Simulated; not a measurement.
# KTaO3: what the settings do to the optical spectrum

Aim: to see which settings the spectrum of KTaO3 depends on, and what each costs.

Program: an electronic-structure code. Level of theory: DFT, PBE, plane-wave PAW, default files, scalar-relativistic, independent-particle optical response without local fields. Results are calculated unless marked as measured.

## (1) The structure

Symmetry: Pm-3m, No. 221, cubic system. Conventional cell: a = 3.988 Å, b = 3.988 Å, c = 3.988 Å, α = 90.00°, β = 90.00°, γ = 90.00°. Nearest to Ta lie 6 O at 1.99 Å. Nearest to K lie 12 O at 2.82 Å. O has 2 Ta at 1.99 Å and 4 K at 2.82 Å nearest. Farther neighbours and most contacts between anions are not listed.

## (2) Spectrum

The spectrum is a sum over vertical transitions between filled and empty bands at the fixed density, so many empty bands are needed.

Contents of input.yaml:

```yaml
crystal:
  lattice:
    - [3.9883, 0.0, 0.0]
    - [0.0, 3.9883, 0.0]
    - [0.0, 0.0, 3.9883]
  atoms:
    - { symbol: Ta, position: [0.0, 0.0, 0.0] }
    - { symbol: K, position: [0.5, 0.5, 0.5] }
    - { symbol: O, position: [0.0, 0.0, 0.5] }
    - { symbol: O, position: [0.0, 0.5, 0.0] }
    - { symbol: O, position: [0.5, 0.0, 0.0] }
kpoints:
  mp_grid: { grid: [6, 6, 6] }
scf:
  occupations: { method: fixed }
hamiltonian:
  xc: pbe
  pseudopotentials: { kind: paw }
output:
  optics:
    e_range: [0, 30]
    de: 0.05
    sigma: 0.1
    nscf_kmesh: { grid: [6, 6, 6] }
    bands: auto
```

Command:

```bash
$ dft run input.yaml --threads 2 --pin off --max-ram 5120MiB --backend cpu --events-out ev --progress --plain --runs-dir out
```

Numbers of over 12 decimals in the logs are rounded to 6 here.

Log:

```text
[...]
Crystal: 5 atoms, lattice volume = 63.440 Å³
Basis set: ecut = 420 eV, 1237 PW (Γ)
Bands: 25, of which v1, the nominal top of the filled ones, is band 20 counted from 1 (19 counted from 0)
[...]
Space group: Pm-3m (ITA 221), of the structure as read, at distance tolerance 4.0e-5 Å
k-points: 20 of 216
[...]
preconditioner: auto → Resta (q_TF=auto, 2.526 Å⁻¹)  ε∞=4.7  [insulator: Δε(μ)=2.213 eV  Ē_g=13.247 eV  n_scr=18 (ndim 8)  ℏωp=25.5 eV  f_vac=0.012  ε∞_Penn≈4.7]
[...]
SCF 1 converged in 8 iterations: F = -13178.201155 eV  dr2 = 4.25e-13
[...]
SCF converged after 8 iterations
Free energy (F): -13178.201155 eV
[...]
Fermi energy:    8.789519 eV
[...]
(head of the table of spectra)
# eps_inf(xx yy zz) = 5.460535 5.460535 5.460535
# eps_inf_bands = all
# eps_inf_summed_bands(xx yy zz) = 5.441810 5.441810 5.441810
# eps_inf_completed(xx yy zz) = 5.460535 5.460535 5.460535
# k_sum = mesh_cells
# eps2_relative_error = 0.0019
# eps_inf_relative_error = 0.0037
# f_sum_n_eff(xx yy zz) = 32.427456 32.427456 32.427456 of n_electrons = 40.000000
# f_sum_n_eff_momentum_only(xx yy zz) = 28.580768 28.580768 28.580768
# n_bands = 89
# n_bands_set_by = photon_energy
# valid_up_to_ev = 51.296507
# evaluated_top_ev = 122.800000
# all_electron_strengths = true
# band_completion = completed
# lanczos_steps = 6
# wanted_up_to_ev = 40.750000
# change_inside_cells = 0.0002 (estimated)
```

Wall time 26 s (2 threads of Arm Neoverse V2, shared host); peak memory 0.78 GiB.

Numbers from this step:

- electronic dielectric constant ε∞, mean over x, y and z (by symmetry where fewer were run): 5.461
- absorption onset, first axis (α over 10⁴ cm⁻¹, or the direct gap if that lies higher): 2.832 eV
- main peak of Im epsilon, first axis: 6.103 eV
- photocurrent from vertical transitions in a film 500 nm thick on a perfect mirror (two passes), AM1.5G, no front reflection, all carriers collected: 2.773 mA/cm²
- least direct gap on the mesh: 2.832 eV
- bands summed: 89
- spectra valid up to: 51.2965 eV
- program's estimate of the k-sum error in Im epsilon: 0.19 %
- electrons in the f-sum: 32.43

The Im ε, any direction has structure finer than the step of the table below, so its rows give means over 1 eV, whole bins alone (the curve runs from 0 to 30 eV). Peaks (eV: height): 6.1: 7.10, 9.3: 5.89, 20.9: 3.18, 22.1: 4.95.

Im ε, any direction against photon energy; means over each step:

photon energy (eV), Im ε, any direction and a bar:
```
        2       0.00 
        3       1.79 ##########
        4       4.87 ###########################
        5       5.40 ##############################
        6       5.43 ##############################
        7       0.53 ###
        8       2.17 ############
        9       4.05 ######################
       10       4.83 ###########################
       11       2.59 ##############
       12       2.18 ############
       13       2.24 ############
       14       1.75 ##########
       15       1.22 #######
       16       1.15 ######
       17       1.40 ########
       18       1.19 #######
       19       1.23 #######
       20       2.21 ############
       21       2.65 ###############
       22       3.72 #####################
       23       1.35 #######
       24       0.92 #####
       25       0.99 #####
       26       0.74 ####
       27       0.59 ###
       28       0.47 ###
       29       0.44 ##
```

## (3) Settings drawn wide

A setting or two is moved away from the usual value to see whether the spectrum cares.

Edit input.yaml of step 2 so:

```diff
@@ -14,3 +14,3 @@
 scf:
-  occupations: { method: fixed }
+  occupations: { method: cold, width: 0.15 }
 hamiltonian:
```

Log:

```text
[...]
Crystal: 5 atoms, lattice volume = 63.440 Å³
Basis set: ecut = 420 eV, 1237 PW (Γ)
Bands: 25, of which v1, the nominal top of the filled ones, is band 20 counted from 1 (19 counted from 0)
[...]
k-points: 20 of 216
[...]
SCF 1 converged in 8 iterations: F = -13178.201155 eV  dr2 = 3.10e-13
[...]
SCF converged after 8 iterations
[...]
Free energy (F): -13178.201155 eV
[...]
Fermi energy:    10.008128 eV
[...]
(head of the table of spectra)
# eps_inf(xx yy zz) = 5.460535 5.460535 5.460535
# eps_inf_bands = all
# eps_inf_summed_bands(xx yy zz) = 5.441810 5.441810 5.441810
# eps_inf_completed(xx yy zz) = 5.460535 5.460535 5.460535
# k_sum = mesh_cells
# eps2_relative_error = 0.0019
# eps_inf_relative_error = 0.0037
# f_sum_n_eff(xx yy zz) = 32.427456 32.427456 32.427456 of n_electrons = 40.000000
# f_sum_n_eff_momentum_only(xx yy zz) = 28.580768 28.580768 28.580768
# n_bands = 89
# n_bands_set_by = photon_energy
# valid_up_to_ev = 51.296507
# evaluated_top_ev = 122.800000
# all_electron_strengths = true
# band_completion = completed
# lanczos_steps = 6
# wanted_up_to_ev = 40.750000
# change_inside_cells = 0.0002 (estimated)
```

The job ended after 26 s (2 threads; peak memory 0.79 GiB).

The Im ε has structure finer than the step of the table below, so its rows give means over 1 eV, whole bins alone (the curve runs from 0 to 30 eV). Peaks (eV: height): base run 6.1: 7.10, 9.3: 5.89, 20.9: 3.18, 22.1: 4.95; settings drawn wide 6.1: 7.10, 9.3: 5.89, 20.9: 3.18, 22.1: 4.95.

The runs together. Table of Im ε by photon energy; means over each step:

```csv
photon energy (eV),base run,settings drawn wide
2,0,0
3,1.79,1.79
4,4.87,4.87
5,5.40,5.40
6,5.43,5.43
7,0.529,0.529
8,2.17,2.17
9,4.05,4.05
10,4.83,4.83
11,2.59,2.59
12,2.18,2.18
13,2.24,2.24
14,1.75,1.75
15,1.22,1.22
16,1.15,1.15
17,1.40,1.40
18,1.19,1.19
19,1.23,1.23
20,2.21,2.21
21,2.65,2.65
22,3.72,3.72
23,1.35,1.35
24,0.924,0.924
25,0.989,0.989
26,0.743,0.743
27,0.590,0.590
28,0.474,0.474
29,0.440,0.440
```

ε∞ stays at 5.46, the least direct gap stays at 2.83 eV, the onset stays at 2.83 eV and the main peak stays at 6.10 eV, at about the same cost.

## (4) Settings drawn wide

The geometry of step 2 again, with the density grid changed.

Edit input.yaml of step 3 so:

```diff
@@ -14,3 +14,3 @@
 scf:
-  occupations: { method: cold, width: 0.15 }
+  occupations: { method: fixed }
 hamiltonian:
@@ -25 +25,3 @@
     bands: auto
+basis:
+  ecutrho_ratio: 6
```

Log:

```text
[...]
Crystal: 5 atoms, lattice volume = 63.440 Å³
Basis set: ecut = 420 eV, 1237 PW (Γ)
Bands: 25, of which v1, the nominal top of the filled ones, is band 20 counted from 1 (19 counted from 0)
[...]
k-points: 20 of 216
[...]
SCF 1 converged in 8 iterations: F = -13178.200038 eV  dr2 = 7.01e-13
[...]
SCF converged after 8 iterations
Free energy (F): -13178.200038 eV
[...]
Fermi energy:    8.789422 eV
[...]
(head of the table of spectra)
# eps_inf(xx yy zz) = 5.460062 5.460062 5.460062
# eps_inf_bands = all
# eps_inf_summed_bands(xx yy zz) = 5.441337 5.441337 5.441337
# eps_inf_completed(xx yy zz) = 5.460062 5.460062 5.460062
# k_sum = mesh_cells
# eps2_relative_error = 0.0019
# eps_inf_relative_error = 0.0037
# f_sum_n_eff(xx yy zz) = 32.427591 32.427591 32.427591 of n_electrons = 40.000000
# f_sum_n_eff_momentum_only(xx yy zz) = 28.580894 28.580894 28.580894
# n_bands = 89
# n_bands_set_by = photon_energy
# valid_up_to_ev = 51.296869
# evaluated_top_ev = 122.800000
# all_electron_strengths = true
# band_completion = completed
# lanczos_steps = 6
# wanted_up_to_ev = 40.750000
# change_inside_cells = 0.0002 (estimated)
```

The job ended after 26 s (2 threads; peak memory 0.79 GiB).

Read-outs, printed or worked out from the files:

- electronic dielectric constant ε∞, mean over x, y and z (by symmetry where fewer were run): 5.460
- absorption onset, first axis (α over 10⁴ cm⁻¹, or the direct gap if that lies higher): 2.833 eV
- photocurrent from vertical transitions in a film 500 nm thick on a perfect mirror (two passes), AM1.5G, no front reflection, all carriers collected: 2.770 mA/cm²
- least direct gap on the mesh: 2.833 eV
- spectra valid up to: 51.2969 eV

The runs together. Table of Im ε by photon energy; read off at these points:

```csv
photon energy (eV),base run,settings drawn wide
2.50,0,0
3.00,1.19,1.19
3.50,4.67,4.67
4.00,4.86,4.86
4.50,5.05,5.05
5.00,5.47,5.47
5.50,5.48,5.48
6.00,6.57,6.57
6.10,7.10,7.09
6.50,1.93,1.94
7.00,0.254,0.254
7.50,0.793,0.793
8.00,2.33,2.33
8.50,2.60,2.60
9.00,3.70,3.70
9.35,5.89,5.89
9.50,5.50,5.50
10.00,5.13,5.13
10.50,3.51,3.51
11.00,2.59,2.59
11.50,2.18,2.18
12.00,2.15,2.15
12.50,2.05,2.05
13.00,2.18,2.18
13.50,2.21,2.21
14.00,1.82,1.82
14.50,1.24,1.24
15.00,1.13,1.13
15.50,1.30,1.30
16.00,1.13,1.13
16.50,1.59,1.59
17.00,1.32,1.32
17.50,1.35,1.35
18.00,1.16,1.16
18.50,1.16,1.16
19.00,1.13,1.13
19.50,1.59,1.59
20.00,2.17,2.17
20.50,2.83,2.83
20.90,3.18,3.18
21.00,2.92,2.92
21.50,2.85,2.85
21.70,4.18,4.18
22.00,4.30,4.30
22.10,4.95,4.95
22.50,2.12,2.12
23.00,1.38,1.38
23.50,1.01,1.01
24.00,0.909,0.908
24.50,0.959,0.959
25.00,1.09,1.09
25.50,0.905,0.906
26.00,0.679,0.679
26.50,0.758,0.758
27.00,0.600,0.600
27.50,0.501,0.501
28.00,0.449,0.449
28.50,0.552,0.552
29.00,0.417,0.417
29.50,0.320,0.320
30.00,0.290,0.290
```

ε∞ stays at 5.46, the least direct gap stays at 2.83 eV, the onset stays at 2.83 eV and the main peak stays at 6.10 eV, at about the same cost.

## (5) Cost and result

Times are for 2 threads of Arm Neoverse V2, shared host. The runs compared:

```csv
no.,run,"electronic dielectric constant ε∞, mean over x, y and z (by symmetry where fewer were run)","absorption onset, first axis (α over 10⁴ cm⁻¹, or the direct gap if that lies higher) (eV)","main peak of Im epsilon, first axis (eV)",time,memory (GiB)
1,spectrum,5.461,2.832,6.103,26 s,0.78
2,settings drawn wide,5.461,2.832,6.103,26 s,0.79
3,settings drawn wide,5.460,2.833,6.103,26 s,0.79
```

## (6) Summary of results

```yaml
electronic_dielectric_constant_eps_infinity_mean_over_x_y_and_z_by_symmetry_where_fewer_were_run_independent_particles: 5.46
absorption_onset_first_axis_alpha_over_1e4_cm_minus1_or_the_direct_gap_if_that_lies_higher: 2.83 eV
main_peak_of_im_epsilon_first_axis: 6.10 eV
photocurrent_from_vertical_transitions_in_a_film_500_nm_thick_on_a_perfect_mirror_two_passes_am1p5g_no_front_reflection_all_carriers_collected: 2.77 mA/cm²
```

ε∞ changes by under 1 % in “settings drawn wide” and “settings drawn wide”. Absorption passes 10⁴ cm⁻¹ from the direct gap on, 2.83 eV, inside the visible range. Excitons and phonon-assisted transitions are missing, and so are local fields; PBE gaps are as a rule too small, which pulls the onset down and ε∞ up. In the base run ε includes the program's bounded estimate of what the bands above those summed add. Spin-orbit coupling is left out although heavy atoms are present.

[Logs are printed without paths, hosts, clocks, repeated set-up lines and the standing remarks that a program may print on its own settings, such as how far it seeks lower states.]

[Hosts, paths, dates, database ids (printed as entryN), source tags and the programs' standing remarks are cut or masked in the printed files.]
